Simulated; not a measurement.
# AlClO (Pmmn): the host for defect calculations, part 3 of 3

Aim: the runs on the perfect crystal AlClO (Pmmn) that a defect calculation needs first.

Plane-wave PAW DFT, PBEsol; single point of the host's primitive cell on a dense mesh (the session's first sound run).

So far: The structure; Primitive cell on a dense mesh; Self-consistent run; Defect free supercell relaxed from its symmetric sites.

### Step 5. Defect free supercell relaxed from displaced atoms

This step: plane-wave PAW DFT, PBEsol; relaxation of the defect-free supercell from random displacements, a test of the host's stability.

The input, pristine.rattled/input.yaml:

```yaml
crystal:
  lattice:
    - [15.6942561156, 0.0, 0.0]
    - [6.2777024463, 14.5514682363, 0.0]
    - [0.0, 0.0, 16.574953989]
  atoms:
    - { symbol: Al, position: [0.0, 0.25, 0.4503539828] }
    - { symbol: Al, position: [0.1, 0.0, 0.4503539828] }
    - { symbol: Al, position: [0.05, 0.375, 0.0496460172] }
    - { symbol: Al, position: [0.15, 0.125, 0.0496460172] }
    - { symbol: Cl, position: [0.0, 0.0, 0.3491807591] }
    - { symbol: Cl, position: [0.1, 0.25, 0.3491807591] }
    - { symbol: Cl, position: [0.05, 0.125, 0.1508192409] }
    - { symbol: Cl, position: [0.15, 0.375, 0.1508192409] }
    - { symbol: O, position: [0.05, 0.125, 0.4766156332] }
    - { symbol: O, position: [0.15, 0.375, 0.4766156332] }
    - { symbol: O, position: [0.0, 0.0, 0.0233843668] }
    - { symbol: O, position: [0.1, 0.25, 0.0233843668] }
    - { symbol: Al, position: [0.0, 0.25, 0.9503539828] }
    - { symbol: Al, position: [0.1, 0.0, 0.9503539828] }
    - { symbol: Al, position: [0.05, 0.375, 0.5496460172] }
    - { symbol: Al, position: [0.15, 0.125, 0.5496460172] }
    - { symbol: Cl, position: [0.0, 0.0, 0.8491807591] }
    - { symbol: Cl, position: [0.1, 0.25, 0.8491807591] }
    - { symbol: Cl, position: [0.05, 0.125, 0.6508192409] }
    - { symbol: Cl, position: [0.15, 0.375, 0.6508192409] }
    - { symbol: O, position: [0.05, 0.125, 0.9766156332] }
    - { symbol: O, position: [0.15, 0.375, 0.9766156332] }
    - { symbol: O, position: [0.0, 0.0, 0.5233843668] }
    - { symbol: O, position: [0.1, 0.25, 0.5233843668] }
    - { symbol: Al, position: [0.0, 0.75, 0.4503539828] }
    - { symbol: Al, position: [0.1, 0.5, 0.4503539828] }
    - { symbol: Al, position: [0.05, 0.875, 0.0496460172] }
    - { symbol: Al, position: [0.15, 0.625, 0.0496460172] }
    - { symbol: Cl, position: [0.0, 0.5, 0.3491807591] }
    - { symbol: Cl, position: [0.1, 0.75, 0.3491807591] }
[... 204 atom lines left out ...]
    - { symbol: Cl, position: [0.85, 0.625, 0.6508192409] }
    - { symbol: Cl, position: [0.95, 0.875, 0.6508192409] }
    - { symbol: O, position: [0.85, 0.625, 0.9766156332] }
    - { symbol: O, position: [0.95, 0.875, 0.9766156332] }
    - { symbol: O, position: [0.8, 0.5, 0.5233843668] }
    - { symbol: O, position: [0.9, 0.75, 0.5233843668] }
basis:
  ecutwfc: 420
  xc_grid: 2
hamiltonian:
  xc: pbesol
kpoints:
  mp_grid: { grid: [1, 1, 1] }
scf:
  occupations: { method: fermi_dirac, width: 0.01 }
  max_iter: 80
output:
  forces: true
relax:
  f_tol: 0.01
  max_steps: 120
  random_displacement: { amplitude: 0.08, seed: 57 }
checkpoint:
  write: "../pristine.rattled.run"
  compress: false
  write_wavefunctions: false
  write_every: 100000
```

Launch:

```console
dft run input.yaml --threads 4 --pin off --max-ram 15073MiB --backend cpu --events-out ev --progress --plain --runs-dir out
```

Numbers of over 12 decimals in the logs are rounded to 6 here.

Output:

```text
[...]
Crystal: 240 atoms, lattice volume = 3785.296 Å³
Basis set: ecut = 420 eV, 73975 PW (Γ), exchange–correlation on 216×216×240 points (8 copies of the dense FFT grid, shifted against one another)
Bands: 880, of which v1, the nominal top of the filled ones, is band 640 counted from 1 (639 counted from 0)
Symmetry: 1 space group operations
k-points: 1
[...]
SCF iter   1: F=—  HF=-172058.063953 eV  |F-HF|=—  |Δ(HF+E_count)|=         —  Δρ=9.14e-3  dr2=2.73e0  ethr=1.77e-3  ⟨swp⟩=8.0  Hψ=4297  notcnv=0  defer=104
[...]
SCF iter   8: F=-172057.254830 eV  HF=-172057.254830 eV  |F-HF|=2.46e-7  |Δ(HF+E_count)|=   3.82e-6  Δρ=5.69e-6  dr2=1.04e-6  ethr=1.95e-10  ⟨swp⟩=4.0  Hψ=2696  notcnv=0
SCF 1 converged in 8 iterations: F = -172057.254830 eV  dr2 = 1.04e-6
[...]
relax step   1: F+E_penalty+E_count = -172057.25482955 eV  Δ(F+E_penalty+E_count) = +0.000e0 eV  max|allowed force component| = 3.771e0 eV/Å  Δτ_max = 0.0000 Å  (8 SCF iters, dr2 threshold 2.50e-6 eV, accepted)
[... the SCF cycles and remarks between the steps are left out from here to the last step ...]
relax step   2: F+E_penalty+E_count = -172064.49595250 eV  Δ(F+E_penalty+E_count) = -7.241e0 eV  max|allowed force component| = 2.039e0 eV/Å  Δτ_max = 0.1180 Å  (7 SCF iters, dr2 threshold 1.00e-4 eV, accepted)
relax step   3: F+E_penalty+E_count = -172067.76166903 eV  Δ(F+E_penalty+E_count) = -3.266e0 eV  max|allowed force component| = 8.356e-2 eV/Å  Δτ_max = 0.0949 Å  (7 SCF iters, dr2 threshold 1.00e-4 eV, accepted)
relax step   4: F+E_penalty+E_count = -172067.77117830 eV  Δ(F+E_penalty+E_count) = -9.509e-3 eV  max|allowed force component| = 2.934e-2 eV/Å  Δτ_max = 0.0085 Å  (6 SCF iters, dr2 threshold 4.36e-7 eV, accepted)
SCF iter   1: F=—  HF=-172067.777128 eV  |F-HF|=—  |Δ(HF+E_count)|=         —  Δρ=2.92e-4  dr2=2.50e-3  ethr=2.29e-6  ⟨swp⟩=3.0  Hψ=1672  notcnv=0  defer=233
[...]
SCF iter   7: F=-172067.773710 eV  HF=-172067.773710 eV  |F-HF|=3.84e-9  |Δ(HF+E_count)|=   1.46e-9  Δρ=5.55e-7  dr2=1.35e-8  ethr=7.81e-12  ⟨swp⟩=4.0  Hψ=2348  notcnv=0
SCF 5 converged in 7 iterations: F = -172067.773710 eV  dr2 = 1.35e-8
relax step   5: F+E_penalty+E_count = -172067.77371021 eV  Δ(F+E_penalty+E_count) = -2.532e-3 eV  max|allowed force component| = 2.372e-3 eV/Å  Δτ_max = 0.0092 Å  (7 SCF iters, accepted)
SCF converged after 7 iterations
Free energy (F): -172067.773710 eV
[...]
Internal energy: -172067.773710 eV  (E = F + TS)
E sigma→0 (E₀):  -172067.773710 eV
Fermi energy:    5.887669 eV
[...]
--- Forces (eV/Å), atoms counted from 1 ---
  atom   1  Al     0.00094308    -0.00051337    -0.00001936
  atom   2  Al    -0.00047604    -0.00055594    -0.00028980
  atom   3  Al    -0.00032886     0.00030524    -0.00050148
  atom   4  Al    -0.00013257     0.00066693    -0.00052172
  atom   5  Cl     0.00008112     0.00017928     0.00015651
  atom   6  Cl     0.00008743     0.00027343     0.00044257
  atom   7  Cl    -0.00003840     0.00016737     0.00016767
  atom   8  Cl     0.00045822    -0.00039047    -0.00052911
  atom   9  O      0.00004759     0.00060469     0.00067308
  atom  10  O     -0.00020963    -0.00078730    -0.00017485
  atom  11  O     -0.00061134    -0.00018464    -0.00090578
  atom  12  O      0.00015786    -0.00116417     0.00065769
  atom  13  Al    -0.00017474    -0.00016262    -0.00225214
  atom  14  Al     0.00062745     0.00002351     0.00106947
  atom  15  Al     0.00038752     0.00121462    -0.00007518
  atom  16  Al    -0.00065370    -0.00042865    -0.00047944
  atom  17  Cl    -0.00008513    -0.00081222    -0.00059519
  atom  18  Cl    -0.00002375    -0.00018400     0.00019248
  atom  19  Cl     0.00001631    -0.00040758     0.00000389
  atom  20  Cl    -0.00035373    -0.00006797    -0.00032660
  atom  21  O     -0.00008520    -0.00011267    -0.00028046
  atom  22  O     -0.00024232     0.00026423    -0.00026119
  atom  23  O     -0.00088037     0.00036775     0.00008585
  atom  24  O      0.00011830    -0.00053113     0.00068147
  atom  25  Al     0.00077904     0.00002647    -0.00019808
  atom  26  Al     0.00007611     0.00112339    -0.00145284
  atom  27  Al    -0.00048912     0.00015269     0.00053473
  atom  28  Al    -0.00093667     0.00085545     0.00008472
  atom  29  Cl    -0.00025707    -0.00049706     0.00010106
  atom  30  Cl    -0.00023141     0.00030372     0.00013045
  atom  31  Cl     0.00002488    -0.00030975    -0.00021871
  atom  32  Cl     0.00009809    -0.00004457    -0.00029589
  atom  33  O      0.00016795    -0.00002926     0.00078859
  atom  34  O      0.00019127    -0.00013680     0.00100570
  atom  35  O      0.00011549     0.00067294     0.00045146
  atom  36  O      0.00079266    -0.00016339    -0.00031788
  atom  37  Al     0.00007006     0.00035475     0.00145407
  atom  38  Al    -0.00131993    -0.00046763     0.00076631
  atom  39  Al     0.00023245    -0.00001589    -0.00141568
  atom  40  Al     0.00031978     0.00101977    -0.00155192
[...]
atom 229  Al     0.00061318     0.00011919     0.00035925
  atom 230  Al     0.00025392     0.00040805    -0.00031764
  atom 231  Al    -0.00080300     0.00024589     0.00047576
  atom 232  Al    -0.00039512     0.00075355    -0.00213141
  atom 233  Cl     0.00001201    -0.00019376    -0.00034418
  atom 234  Cl    -0.00051744     0.00002261     0.00034704
  atom 235  Cl    -0.00017207     0.00004984    -0.00049787
  atom 236  Cl    -0.00015990    -0.00019885     0.00029004
  atom 237  O     -0.00094382    -0.00037081     0.00115088
  atom 238  O     -0.00041026     0.00039896    -0.00034723
  atom 239  O     -0.00056521    -0.00043702     0.00027433
  atom 240  O     -0.00028119    -0.00075574    -0.00054296
  max |Σ_I F_I| component: 8.25e-5 eV/Å
--- Relaxed structure (5 steps of the walk, 5 accepted, 0 SCFs on fresh bases) ---
  F+E_penalty+E_count = -172067.77371021 eV   max|allowed force component| = 2.372e-3 eV/Å
  atoms:
    - { symbol: Al, position: [4.4839095637530524e-5, 0.249955, 0.450494] }
    - { symbol: Al, position: [0.100061, -5.952029582560347e-5, 0.450485] }
    - { symbol: Al, position: [0.050012, 0.374845, 0.049584] }
    - { symbol: Al, position: [0.150006, 0.124827, 0.049564] }
    - { symbol: Cl, position: [6.910759412270645e-5, -7.757355857333641e-5, 0.349315] }
    - { symbol: Cl, position: [0.100044, 0.249966, 0.349322] }
    - { symbol: Cl, position: [0.050018, 0.124811, 0.150726] }
[...]
- { symbol: Cl, position: [0.049999, 0.624870, 0.150709] }
    - { symbol: Cl, position: [0.150008, 0.874829, 0.150693] }
    - { symbol: O, position: [0.050063, 0.624940, 0.476822] }
    - { symbol: O, position: [0.150058, 0.874940, 0.476760] }
    - { symbol: O, position: [9.429534616689494e-6, 0.499842, 0.023306] }
    - { symbol: O, position: [0.100008, 0.749837, 0.023267] }
    - { symbol: Al, position: [8.844991291390158e-6, 0.749838, 0.950225] }
    - { symbol: Al, position: [0.100019, 0.499837, 0.950261] }
    - { symbol: Al, position: [0.050054, 0.874958, 0.549809] }
    - { symbol: Al, position: [0.150061, 0.624944, 0.549871] }
    - { symbol: Cl, position: [2.6679203301627208e-5, 0.499815, 0.849099] }
    - { symbol: Cl, position: [0.100009, 0.749837, 0.849060] }
    - { symbol: Cl, position: [0.050053, 0.624962, 0.651032] }
    - { symbol: Cl, position: [0.150039, 0.874997, 0.650972] }
    - { symbol: O, position: [0.050008, 0.624842, 0.976496] }
    - { symbol: O, position: [0.150000, 0.874838, 0.976476] }
    - { symbol: O, position: [6.391312100864632e-5, 0.499939, 0.523606] }
    - { symbol: O, position: [0.100058, 0.749948, 0.523591] }
    - { symbol: Al, position: [0.200055, 0.249950, 0.450481] }
    - { symbol: Al, position: [0.300066, -6.373012667496083e-5, 0.450485] }
    - { symbol: Al, position: [0.250007, 0.374846, 0.049570] }
    - { symbol: Al, position: [0.350002, 0.124832, 0.049568] }
    - { symbol: Cl, position: [0.200066, -8.286419752327958e-5, 0.349315] }
    - { symbol: Cl, position: [0.300032, 0.250008, 0.349317] }
    - { symbol: Cl, position: [0.250008, 0.124825, 0.150728] }
    - { symbol: Cl, position: [0.350001, 0.374856, 0.150744] }
    - { symbol: O, position: [0.250055, 0.124940, 0.476719] }
    - { symbol: O, position: [0.350059, 0.374946, 0.476793] }
    - { symbol: O, position: [0.200006, -0.000169, 0.023282] }
    - { symbol: O, position: [0.300004, 0.249835, 0.023330] }
    - { symbol: Al, position: [0.200001, 0.249838, 0.950285] }
    - { symbol: Al, position: [0.299993, -0.000158, 0.950244] }
    - { symbol: Al, position: [0.250064, 0.374920, 0.549822] }
    - { symbol: Al, position: [0.350058, 0.124942, 0.549761] }
    - { symbol: Cl, position: [0.200000, -0.000158, 0.849075] }
    - { symbol: Cl, position: [0.299997, 0.249856, 0.849127] }
    - { symbol: Cl, position: [0.250066, 0.124924, 0.650930] }
    - { symbol: Cl, position: [0.350091, 0.374858, 0.650995] }
    - { symbol: O, position: [0.249995, 0.124839, 0.976520] }
    - { symbol: O, position: [0.350006, 0.374837, 0.976542] }
    - { symbol: O, position: [0.200050, -5.224241844445929e-5, 0.523521] }
    - { symbol: O, position: [0.300059, 0.249933, 0.523520] }
    - { symbol: Al, position: [0.200064, 0.749935, 0.450548] }
    - { symbol: Al, position: [0.300055, 0.499951, 0.450567] }
    - { symbol: Al, position: [0.250002, 0.874832, 0.049525] }
    - { symbol: Al, position: [0.350009, 0.624843, 0.049542] }
    - { symbol: Cl, position: [0.200057, 0.499962, 0.349397] }
    - { symbol: Cl, position: [0.300072, 0.749901, 0.349384] }
    - { symbol: Cl, position: [0.249995, 0.624869, 0.150709] }
    - { symbol: Cl, position: [0.349994, 0.874845, 0.150695] }
    - { symbol: O, position: [0.250064, 0.624948, 0.476830] }
    - { symbol: O, position: [0.350059, 0.874944, 0.476761] }
    - { symbol: O, position: [0.200004, 0.499848, 0.023307] }
    - { symbol: O, position: [0.300001, 0.749844, 0.023272] }
    - { symbol: Al, position: [0.200017, 0.749830, 0.950218] }
    - { symbol: Al, position: [0.300023, 0.499830, 0.950252] }
    - { symbol: Al, position: [0.250052, 0.874961, 0.549811] }
    - { symbol: Al, position: [0.350059, 0.624953, 0.549856] }
    - { symbol: Cl, position: [0.200030, 0.499805, 0.849096] }
    - { symbol: Cl, position: [0.300027, 0.749813, 0.849058] }
    - { symbol: Cl, position: [0.250057, 0.624952, 0.651032] }
    - { symbol: Cl, position: [0.350041, 0.874999, 0.650964] }
    - { symbol: O, position: [0.250014, 0.624835, 0.976494] }
    - { symbol: O, position: [0.350003, 0.874839, 0.976483] }
    - { symbol: O, position: [0.200065, 0.499941, 0.523607] }
    - { symbol: O, position: [0.300056, 0.749954, 0.523591] }
    - { symbol: Al, position: [0.400056, 0.249952, 0.450484] }
    - { symbol: Al, position: [0.500066, -6.544025916003028e-5, 0.450465] }
    - { symbol: Al, position: [0.450008, 0.374841, 0.049570] }
    - { symbol: Al, position: [0.549996, 0.124831, 0.049566] }
    - { symbol: Cl, position: [0.400057, -5.134605483852607e-5, 0.349302] }
    - { symbol: Cl, position: [0.500038, 0.250003, 0.349331] }
    - { symbol: Cl, position: [0.450020, 0.124797, 0.150734] }
    - { symbol: Cl, position: [0.550004, 0.374852, 0.150740] }
    - { symbol: O, position: [0.450063, 0.124947, 0.476714] }
    - { symbol: O, position: [0.550060, 0.374951, 0.476797] }
    - { symbol: O, position: [0.399997, -0.000163, 0.023297] }
    - { symbol: O, position: [0.500006, 0.249837, 0.023320] }
    - { symbol: Al, position: [0.400005, 0.249839, 0.950284] }
    - { symbol: Al, position: [0.499992, -0.000155, 0.950264] }
    - { symbol: Al, position: [0.450059, 0.374927, 0.549828] }
    - { symbol: Al, position: [0.550059, 0.124937, 0.549763] }
    - { symbol: Cl, position: [0.399992, -0.000129, 0.849091] }
    - { symbol: Cl, position: [0.500005, 0.249828, 0.849117] }
    - { symbol: Cl, position: [0.450059, 0.124937, 0.650923] }
    - { symbol: Cl, position: [0.550083, 0.374886, 0.650999] }
    - { symbol: O, position: [0.450001, 0.124840, 0.976532] }
    - { symbol: O, position: [0.550012, 0.374832, 0.976538] }
    - { symbol: O, position: [0.400062, -5.1957093677383915e-5, 0.523508] }
    - { symbol: O, position: [0.500067, 0.249937, 0.523535] }
[...]
- { symbol: Al, position: [0.800000, 0.249842, 0.950280] }
    - { symbol: Al, position: [0.899997, -0.000157, 0.950237] }
    - { symbol: Al, position: [0.850057, 0.374935, 0.549831] }
    - { symbol: Al, position: [0.950053, 0.124944, 0.549780] }
    - { symbol: Cl, position: [0.799992, -0.000149, 0.849082] }
    - { symbol: Cl, position: [0.899987, 0.249867, 0.849115] }
    - { symbol: Cl, position: [0.850057, 0.124926, 0.650941] }
    - { symbol: Cl, position: [0.950086, 0.374881, 0.650989] }
    - { symbol: O, position: [0.850000, 0.124836, 0.976520] }
    - { symbol: O, position: [0.950004, 0.374839, 0.976545] }
    - { symbol: O, position: [0.800064, -5.676275063719606e-5, 0.523512] }
    - { symbol: O, position: [0.900060, 0.249941, 0.523540] }
    - { symbol: Al, position: [0.800073, 0.749930, 0.450528] }
    - { symbol: Al, position: [0.900057, 0.499948, 0.450563] }
    - { symbol: Al, position: [0.850002, 0.874834, 0.049539] }
    - { symbol: Al, position: [0.950010, 0.624851, 0.049545] }
    - { symbol: Cl, position: [0.800058, 0.499940, 0.349394] }
    - { symbol: Cl, position: [0.900079, 0.749913, 0.349367] }
    - { symbol: Cl, position: [0.850003, 0.624861, 0.150713] }
    - { symbol: Cl, position: [0.950019, 0.874818, 0.150694] }
    - { symbol: O, position: [0.850064, 0.624944, 0.476818] }
    - { symbol: O, position: [0.950068, 0.874939, 0.476751] }
    - { symbol: O, position: [0.800010, 0.499841, 0.023315] }
    - { symbol: O, position: [0.900007, 0.749844, 0.023275] }
    - { symbol: Al, position: [0.800006, 0.749839, 0.950241] }
    - { symbol: Al, position: [0.900017, 0.499832, 0.950271] }
    - { symbol: Al, position: [0.850063, 0.874956, 0.549791] }
    - { symbol: Al, position: [0.950065, 0.624944, 0.549869] }
    - { symbol: Cl, position: [0.800014, 0.499837, 0.849113] }
    - { symbol: Cl, position: [0.900010, 0.749835, 0.849068] }
    - { symbol: Cl, position: [0.850062, 0.624949, 0.651026] }
    - { symbol: Cl, position: [0.950041, 0.874986, 0.650964] }
    - { symbol: O, position: [0.850013, 0.624840, 0.976501] }
    - { symbol: O, position: [0.950010, 0.874840, 0.976484] }
    - { symbol: O, position: [0.800063, 0.499945, 0.523602] }
    - { symbol: O, position: [0.900063, 0.749949, 0.523583] }
```

The job ended after 6.5 min (4 threads of Arm Neoverse V2, shared host; peak memory 6.7 GiB; 26 min of CPU time).

The steps of the relaxation:

```tsv
step	energy less that of the first step (eV)	largest force component (eV/Å)
1	0.0000	3.7714
2	-7.2411	2.0393
3	-10.5068	0.0836
4	-10.5163	0.0293
5	-10.5189	0.0024
```

The relaxation ends 44 meV an atom lower than the displaced start, with a largest force component of 0.0024 eV/Å.

### Step 6. Results

```yaml
supercell_relaxed_in_its_symmetry_less_the_displaced_and_relaxed_one: 0.000 eV
energy_an_atom_at_the_zone_centre_alone_less_that_on_the_dense_mesh: 0.001 eV
```

Step 5: The energy fell by 10.519 eV from the randomly displaced start; the atoms end within 0.005 Å of the sites as typed. The displaced cell ends within 0.01 eV of the symmetric one relaxed in its symmetry, so no lower structure shows in this supercell. All at zero temperature.

[Logs are printed without paths, hosts, clocks, repeated set-up lines and the standing remarks that a program may print on its own settings, such as how far it seeks lower states.]

[Hosts, paths, dates, database ids (printed as entryN), source tags and the programs' standing remarks are cut or masked in the printed files.]

[Runs of the host that timed out are not shown.]

[For some hosts the program warned that the k-mesh of the response run may be too coarse for force constants and the static dielectric constant; such warnings are not always shown.]
